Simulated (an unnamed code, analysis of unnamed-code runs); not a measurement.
# Charge state +1 of Sn_Mg in MgO (Fm-3m), part 2 of 2

Aim: the structure, spin and electronic states of Sn_Mg in MgO (Fm-3m) with charge +1. The model is a cell of 64 host atoms with 1 Mg taken out and 1 Sn put in.

unnamed code; plane-wave PAW DFT, PBEsol; relaxation and single points of a defect supercell at fixed charge in a uniform background.

So far: The structure; Relaxing the atoms, PBEsol.

### Step 3. Levels and charges at this geometry

Level of this step: plane-wave PAW DFT, PBEsol; single point of a charged defect supercell on the structure relaxed with PBEsol (unnamed code).

This run also reports how far each state near the gap is spread, and the spin density at the nuclei.

Contents of qp1_M1.point/input.yaml:

```yaml
crystal:
  checkpoint: "../qp1_M1.relax_smeared.run"
  host: checkpoint
total_charge: 1
basis:
  ecutwfc: 420
  xc_grid: 2
hamiltonian:
  xc: pbesol
kpoints:
  mp_grid: { grid: [1, 1, 1] }
magnetization:
  spin_polarized: true
  initial_magnetization: 1
  spin_locking: { lock_magnetization: hard }
scf:
  occupations: { method: fermi_dirac, width: 0.01 }
  max_iter: 80
output:
  forces: true
  eigenvalues: true
  charged_corrections:
    epsilon: 3.25
    static_epsilon: 10.37
    defect_position: [0.5, 0.5, 0.5]
  eigenstates: { localisation: true }
  populations: true
  efg: {}
  band_densities: [{ bands: [v1, v1] }, { bands: [c1, c1] }]
  write_density: true
  write_potential: true
  volumetric_format: npy
  elf: true
checkpoint:
  read: "../qp1_M1.relax_smeared.run"
  write: "../qp1_M1.point.run"
  compress: false
  write_wavefunctions: false
  write_every: 100000
```

On the command line:

```console
dft run input.yaml --threads 4 --pin off --max-ram 14131MiB --backend cpu --events-out ev --progress --plain --runs-dir out
```

Numbers of over 12 decimals in the logs are rounded to 6 here.

The log of the run:

```text
[...]
Warning: at least one further symmetry operation maps every atom of the structure, as the run holds it, onto an atom to within 1.97e-5 (fractional), and is not used: to satisfy it, and what else the atoms miss by up to 2.00e-5, twice [...]
crystal.checkpoint: the structure is that of <dir>, a `relax` run, at its step 5: its result, under pbesol at a charge of 1 e; 64 atoms read, 0 with a starting moment; crystal.structure_sha256 for this input is
Sn: output.efg is read without spin–orbit coupling, which moves field gradients at and beside such atoms by some per cent and up to a factor of two; PAW files take it under magnetization.noncollinear and magnetization.spin_orbit
[...]
Crystal: 64 atoms, lattice volume = 598.823 Å³
Basis set: ecut = 420 eV, 11753 PW (Γ), exchange–correlation on 120×120×120 points (8 copies of the dense FFT grid, shifted against one another)
Bands: 322, of which v1, the nominal top of the filled ones, is band 258 counted from 1 (257 counted from 0)
Symmetry: 1 space group operations
[...]
k-points: 1
[...]
Stability of the state it starts from, as read at its close in the collinear treatment: not read negative (Ritz values of 1 − χ₀K, real part plus size of imaginary part, from 1.1 to 1.4, by its mixing steps under no symmetry); [...]
Starting moments: Σ|m| = 1 μB on 64 of 64 sites; this step starts from the density that it was given
[...]
SCF iter   1: F=—  HF=-83270.504426 eV  |F-HF|=—  |Δ(HF+E_count)|=         —  Δρ=9.89e-7 (↑9.89e-7 ↓9.87e-7)  dr2=1.69e-8  dr2_m=6.63e-11  M=1.000 μB ∫|m|=1.099 μB  β_m=0.30  ethr=1.03e-11  ⟨swp⟩=4.0  Hψ=1589  notcnv=0
[...]
SCF iter   2: F=-83270.504426 eV  HF=-83270.504426 eV  |F-HF|=8.29e-10  |Δ(HF+E_count)|=   2.58e-9  Δρ=4.56e-7 (↑4.54e-7 ↓4.56e-7)  dr2=3.64e-9  dr2_m=2.89e-11  M=1.000 μB ∫|m|=1.099 μB  ethr=3.28e-12  ⟨swp⟩=6.0  Hψ=2657  notcnv=0
SCF 1 converged in 2 iterations: F = -83270.504426 eV  dr2 = 3.64e-9
[...]
SCF converged after 2 iterations
[...]
Magnetization: 1.0000 μB (258.0000 up, 257.0000 down)
Absolute magnetization: 1.0531 μB (∫|ρ↑−ρ↓|, with the PAW one-centre terms)
[...]
Per-site moments (μB) at R_I (Å): [(0.00107827, 0.869408), (0.000691623, 0.865960), (0.000691636, 0.865958), [... 61 left out ...]
Free energy (F): -83270.504426 eV
[...]
Internal energy: -83270.504426 eV  (E = F + TS)
E sigma→0 (E₀):  -83270.504426 eV
Fermi energy:    11.667937 (↑ 12.606071, ↓ 10.060738) eV
[...]
--- Forces (eV/Å), atoms counted from 1 ---
  atom   1  Mg     0.00035003     0.00055712    -0.00069125
  atom   2  Mg     0.00013547    -0.00000904    -0.00036918
  [... 9 atoms left out ...]
  atom  12  Mg     0.00034831     0.00034061     0.00016879
  [... 6 atoms left out ...]
  atom  19  Mg    -0.00026407     0.00013874    -0.00047969
  [... 11 atoms left out ...]
  atom  31  O     -0.00045710    -0.00017369    -0.00000298
  [... 2 atoms left out ...]
  atom  34  Mg     0.00013861     0.00024081     0.00018142
  [... 11 atoms left out ...]
  atom  46  O      0.00016473    -0.00078641     0.00020870
  [... 6 atoms left out ...]
  atom  53  O     -0.00042540     0.00026561     0.00036756
  [... 3 atoms left out ...]
  atom  57  Sn     0.00007438     0.00025382    -0.00074424
  [... 3 atoms left out ...]
  atom  61  O     -0.00036516     0.00025134     0.00092446
  atom  62  O      0.00018693     0.00070490    -0.00013553
  atom  63  O      0.00112149    -0.00016156     0.00007983
  [... 1 atom left out ...]
  max |Σ_I F_I| component: 1.40e-5 eV/Å
--- PAW observables at the nuclei: V_zz in 10²¹ V/m², potentials from the cell's mean, atoms counted from 1 ---
  [... 22 lines on atoms farther from the defect left out ...]
  atom  12  Mg V_zz =    +0.299128   η = 0.8793   by run symmetry: allowed
            electrostatic potential = -1104.904957 V   contact ρ = 7762.082551 e/Å³   contact ρ_s (e/Å³): all electrons +0.097140, valence +0.095223
  [... 12 lines on atoms farther from the defect left out ...]
  atom  19  Mg V_zz =    +0.299265   η = 0.8831   by run symmetry: allowed
[...]
atom  31  O  V_zz =    +3.278305   η = 0.0001   by run symmetry: allowed
[...]
atom  34  Mg V_zz =    +0.299102   η = 0.8803   by run symmetry: allowed
[...]
atom  46  O  V_zz =    +3.278814   η = 0.0003   by run symmetry: allowed
[...]
atom  53  O  V_zz =    +3.277685   η = 0.0000   by run symmetry: allowed
[...]
atom  57  Sn V_zz =    +0.001395   η = 0.3811   by run symmetry: allowed
[...]
atom  61  O  V_zz =    +3.278975   η = 0.0001   by run symmetry: allowed
[...]
atom  62  O  V_zz =    +3.278051   η = 0.0003   by run symmetry: allowed
[...]
atom  63  O  V_zz =    +3.278526   η = 0.0002   by run symmetry: allowed
[...]
--- Charged-cell corrections in eV (Makov–Payne, q = +1.000 e, ε = 3.250 of the electrons, 10.370 with the ions) ---
[...]
E_corr1          = +0.745722  (monopole, q²α_M/2εL)
  F Makov-Payne    = n/a  (the rows are of the electrons' constant alone; dft place-levels tells what screens the charge)
[...]
--- Band table (eV) ---
[...]
--- Löwdin populations: 64 sites ---
  site symbol       q [e]    m [muB]
     0     Mg      8.4732     0.0039
     1     Mg      8.4726     0.0025
  [... 9 atoms left out ...]
    11     Mg      8.4623     0.0061
  [... 6 atoms left out ...]
    18     Mg      8.4623     0.0061
  [... 11 atoms left out ...]
    30      O      7.1977     0.0662
  [... 2 atoms left out ...]
    33     Mg      8.4623     0.0061
  [... 11 atoms left out ...]
    45      O      7.1977     0.0662
  [... 6 atoms left out ...]
    52      O      7.1978     0.0662
  [... 3 atoms left out ...]
    56     Sn     12.8995     0.3095
  [... 3 atoms left out ...]
    60      O      7.1977     0.0662
    61      O      7.1978     0.0662
    62      O      7.1977     0.0662
  [... 1 atom left out ...]
  spilling = 0.009007 (of n_electrons = 515.000000)
--- Band densities, each state counted as filled ---
  window                                       electrons  max residual (eV)  cut levels
  bands: [v1, v1]                    1.000000 + 1.000000             2.3e-5           0
  bands: [c1, c1]                    1.000000 + 1.000000             1.9e-5           0
```

Run time: 17 s. Hardware: 4 threads of Arm Neoverse V1, shared host; peak memory 1.3 GiB; 62 s of CPU time.

From eigenstates.tsv, first k-point; energies on the run's zero. The participation number counts the atoms that a state is spread over, of 64; bands count from 0.

```
spin  band  energy (eV)  occupation  participation  largest share on  share
down   251        7.765        1.00            9.6                O6   0.13
down   252        7.775        1.00           10.0               O13   0.19
down   253        7.775        1.00            9.9                O6   0.15
down   254        8.319        1.00           32.0                O5   0.05
down   255        8.319        1.00           32.2                O6   0.05
down   256        8.319        1.00           32.4                O7   0.05
down   257       11.792        0.00           11.8              Sn57   0.22
down   258       13.749        0.00           38.8              Sn57   0.10
down   259       15.217        0.00           18.1              Sn57   0.16
down   260       15.217        0.00           17.2              Sn57   0.16
down   261       15.217        0.00           18.1              Sn57   0.16
  up   252        7.770        1.00            9.9               O13   0.20
  up   253        7.770        1.00            9.9                O6   0.15
  up   254        8.308        1.00           31.5                O5   0.05
  up   255        8.308        1.00           31.8                O6   0.05
  up   256        8.308        1.00           32.1                O7   0.05
  up   257       11.544        1.00           10.5              Sn57   0.24
  up   258       13.668        0.00           44.9              Sn57   0.09
  up   259       15.058        0.00           15.9              Sn57   0.18
  up   260       15.058        0.00           15.3              Sn57   0.18
  up   261       15.058        0.00           16.0              Sn57   0.18
  up   262       16.041        0.00           50.3                O8   0.03
```

Under PBEsol at the zone centre alone, the highest filled state is spin up, spread over 10 of 64 atoms, and the lowest empty one, 0.25 eV above it, is spin down, spread over 12 of 64 atoms.

Löwdin populations of the atoms near the centre, and their excess over far atoms of the same element, which can also hold differences between inequivalent host sites (the log counts sites from 0):

```csv
atom,distance from the centre (Å),electrons,excess
Sn57,0.01,12.899,-
O31,2.16,7.198,-0.177
O53,2.16,7.198,-0.177
O46,2.16,7.198,-0.177
O62,2.16,7.198,-0.177
O61,2.17,7.198,-0.177
O63,2.17,7.198,-0.177
Mg19,3.04,8.462,-0.011
```

The largest moments in the atoms' spheres: Sn57 0.13, O31 0.07, O53 0.07, O46 0.07, O62 0.07, O61 0.07 μB.

Isotropic hyperfine couplings from the contact spin densities (Fermi contact term with core polarisation, no dipolar part), the largest:

| atom | isotope | distance from the centre (Å) | contact spin density (e/Å³) | A (MHz) |
| --- | --- | --- | --- | --- |
| Sn57 | 119Sn | 0.01 | 74.7 | -18549.0 |
| O31 | 17O | 2.16 | 1.40 | -125.6 |
| O62 | 17O | 2.16 | 1.40 | -125.6 |
| O46 | 17O | 2.16 | 1.40 | -125.6 |
| O53 | 17O | 2.16 | 1.40 | -125.6 |
| O61 | 17O | 2.17 | 1.40 | -125.6 |
| O63 | 17O | 2.17 | 1.40 | -125.6 |
| Mg25 | 25Mg | 4.21 | 0.698 | -28.3 |
| Mg41 | 25Mg | 4.21 | 0.698 | -28.3 |
| Mg49 | 25Mg | 4.21 | 0.698 | -28.3 |

Spin density in the ac plane at fractional y = 0.500, through the centre, with atoms of Mg and O and Sn within 0.45 Å of it.

Values in e/Å³, 13 rows by 16 columns, each cell a mean:
```
 0.00  0.00  0.00  0.00  0.00  0.00  0.00  0.00  0.00  0.00  0.00  0.00  0.00  0.00  0.00  0.00
 0.00  0.00  0.00  0.00  0.00  0.00  0.00  0.01  0.01  0.01  0.00  0.00  0.00  0.00  0.00  0.00
 0.00  0.00  0.00  0.00  0.00  0.00  0.00  0.02  0.03  0.00  0.00  0.00  0.00  0.00  0.00  0.00
 0.01  0.00  0.00  0.00  0.00  0.00  0.00  0.08  0.14  0.01  0.00  0.00  0.00  0.00  0.00  0.00
 0.00  0.00  0.00  0.00  0.00  0.00  0.01  0.01  0.01  0.01  0.00  0.00  0.00  0.00  0.00  0.00
 0.00  0.00  0.01  0.01  0.04  0.01  0.03  0.03  0.01  0.04  0.01  0.03  0.01  0.01  0.01  0.00
 0.00  0.01  0.02  0.03  0.16  0.03  0.03 -0.03 -0.08  0.03  0.01  0.13  0.07  0.02  0.01  0.00
 0.00  0.00  0.01  0.00  0.01  0.00  0.02  0.04  0.03  0.03  0.01  0.01  0.00  0.00  0.00  0.00
 0.00  0.00  0.00  0.00  0.00  0.00  0.00  0.02  0.03  0.00  0.00  0.00  0.00  0.00  0.00  0.00
 0.01  0.00  0.00  0.00  0.00  0.00  0.00  0.07  0.13  0.01  0.00  0.00  0.00  0.00  0.00  0.00
 0.00  0.00  0.00  0.00  0.00  0.00  0.00  0.02  0.03  0.00  0.00  0.00  0.00  0.00  0.00  0.00
 0.00  0.00  0.00  0.00  0.00  0.00  0.00  0.01  0.01  0.01  0.00  0.00  0.00  0.00  0.00  0.00
 0.00  0.00  0.00  0.00  0.01  0.00  0.00  0.00  0.00  0.00  0.00  0.01  0.00  0.00  0.00  0.00
```
Columns run along a (8.4 Å), rows up along c (8.4 Å). Atoms in or near the plane, at fractional coordinates: Mg at (0.00, 0.00), Mg at (0.24, 0.24), O at (0.00, 0.25), O at (0.25, 0.00), Mg at (0.00, 0.50), Mg at (0.24, 0.76), O at (0.00, 0.75), O at (0.24, 0.50), Mg at (0.50, 0.00), Mg at (0.76, 0.24), O at (0.50, 0.24), O at (0.75, 0.00), Sn at (0.50, 0.50), Mg at (0.76, 0.76) and more.

Valence density in the ac plane at fractional y = 0.500, through the centre, with atoms of Mg and O and Sn within 0.45 Å of it. It is the smooth field of the valence electrons, not physical close to the nuclei.

Ten steps, logarithmic in the rise over the least value, from '_' (0 e/Å³) to '@' (25 e/Å³), each cell a mean:
```
%%**....--****++::__--##%%**....--****++::..--##
==::____::--==--..____--==::____::--==--..____--
..________......______....________......______..
--::..____::::..____..----::..____..::..____..::
++==::__::####==__..--++**==::__::**##++....--++
##++--..==@@@@##....==**##**--..--%%@@##::..==**
**++::..--##%%++__..--++**++::__::**%%**....--**
==--..____----..____::--==--..____::--::____::--
....________..______..::::..________..________..
..______..::::::..__::------..__..::--::..____..
##==....--++++==::..==**##++--..--++**==::__::**
@@##::::==**##++::::++%%%%##--::==**##**--..==%%
%%**....==****++::::==##%%**--::--++**++--..--##
==::____::====--....--==++==::..::--==--..____--
..________......____..::::..______......________
--::..____....______..::::::..______..______..::
++==::__::****==__..--++++==::__..++##==....--++
##++--..==@@@@**....==**##++::..--%%@@##::..==**
**++::..==%%@@**....==****++::__--##@@##::..--**
==--..__..====::____::====--..____--==::____::--
....______....________..::..______....________..
::..____..::--::..____..::..____..::--::..____..
##==....--++++==::__::**##==__..--++++==::__::**
@@##::..==**##++--..==%%@@##....==**##++--..==%%
```
Columns run along a (8.4 Å), rows up along c (8.4 Å). Atoms in or near the plane, at fractional coordinates: Mg at (0.00, 0.00), Mg at (0.24, 0.24), O at (0.00, 0.25), O at (0.25, 0.00), Mg at (0.00, 0.50), Mg at (0.24, 0.76), O at (0.00, 0.75), O at (0.24, 0.50), Mg at (0.50, 0.00), Mg at (0.76, 0.24), O at (0.50, 0.24), O at (0.75, 0.00), Sn at (0.50, 0.50), Mg at (0.76, 0.76) and more.

ELF in the ac plane at fractional y = 0.500, through the centre, with atoms of Mg and O and Sn within 0.45 Å of it. It is the smooth field of the valence electrons, not physical close to the nuclei.

Ten even steps from '0' (0.00) to '9' (0.82), each cell a mean:
```
441598799224441598798224
210389996102210389996202
221135552123321135542122
985101100279985101110268
998224430599898214441499
499233341697599224241597
798224430598898214441598
996102210368875101210389
652112221123332112221135
100279973222222258985100
431599995221012379998214
341696596210002388589324
441598796220012388799324
310489984232122269997202
221146642122222135652112
985101100246653100100269
998214420489997213430499
599234341697599224341597
798234441698699224341598
996103310489997102320389
552112221145652112221135
110268985101110268985101
431599998214430599998214
341597599234341697499224
```
Columns run along a (8.4 Å), rows up along c (8.4 Å). Atoms in or near the plane, at fractional coordinates: Mg at (0.00, 0.00), Mg at (0.24, 0.24), O at (0.00, 0.25), O at (0.25, 0.00), Mg at (0.00, 0.50), Mg at (0.24, 0.76), O at (0.00, 0.75), O at (0.24, 0.50), Mg at (0.50, 0.00), Mg at (0.76, 0.24), O at (0.50, 0.24), O at (0.75, 0.00), Sn at (0.50, 0.50), Mg at (0.76, 0.76) and more.

From the caveats of place-levels on the PBEsol run of this state at the zone centre alone, each cut to its opening words:

- charge +1 (1 μB): it parts from the run at its places by a charge that spreads by about 1.6 Å along one vector (1.5 Å or more is wide), by the spins about the atoms, where the [...]
- charge +1 (1 μB): its only k-point is the zone centre, where a defect's energies can be off by tenths of an eV or more

### Step 4. What came out

```json
{"charge": "+1", "total moment": "1.00 μB, locked in the input", "energy gained in the first finished relaxation of this state as set up": "1.53 eV, from the randomly displaced start", "largest displacement from the ideal sites": "0.07 Å", "neighbours of Sn57": "O 2.16, O 2.16, O 2.16, O 2.16, O 2.16, O 2.16 Å", "correction by place-levels, image charge and alignment (PBEsol)": "0.59 eV", "move of Sn57 off its site": "0.00 Å", "highest filled state at the first k-point": "spin up, spread over 10 of 64 atoms", "lowest empty state at the first k-point": "0.25 eV above it, spin down, spread over 12 of 64 atoms", "largest moment in an atom's sphere": "0.13 μB on Sn57", "largest contact hyperfine coupling": "-18549 MHz (119Sn, Sn57)"}
```

In words: At charge +1 the cell relaxes by 1.53 eV from its start (a figure that depends in part on that start) in its first finished relaxation; after the last one (PBEsol) atoms stand up to 0.07 Å from the ideal sites; at the first k-point the highest filled state is spread over 10 of 64 atoms and the lowest empty one lies 0.25 eV above it. place-levels (PBEsol) holds charge +1 at 1 μB, and puts (+1/0) at 2.88 eV above the valence top, with a gap of 4.61 eV. The energy fell by 1.529 eV from the randomly displaced start; against the sites as typed, Mg59 ends farthest off, by 0.07 Å, once the mean shift is taken out. Against a neutral run at the same places, place-levels reads the difference in charge as wide (1.62 Å where it is widest against the cell, wide from 1.46 Å); the carrier so read can be that of either run. Limits: sampling at the zone centre alone can move energies of charged and open-shell states by tenths of an eV or more in cells of this size; the images are only 8.4 Å apart; PBEsol makes the gap too small and tends to spread out bound carriers; spin–orbit coupling, which can matter with heavy atoms, is left out.

[Logs are printed without paths, hosts, clocks, repeated set-up lines and the standing remarks that a program may print on its own settings, such as how far it seeks lower states.]

[Hosts, paths, dates, database ids (printed as entryN), source tags and the programs' standing remarks are cut or masked in the printed files.]

[A defect's name tells the site on which it was built; relaxed atoms can leave that site.]

[For some hosts the program warned that the k-mesh of the response run may be too coarse for force constants and the static dielectric constant; such warnings are not shown here.]
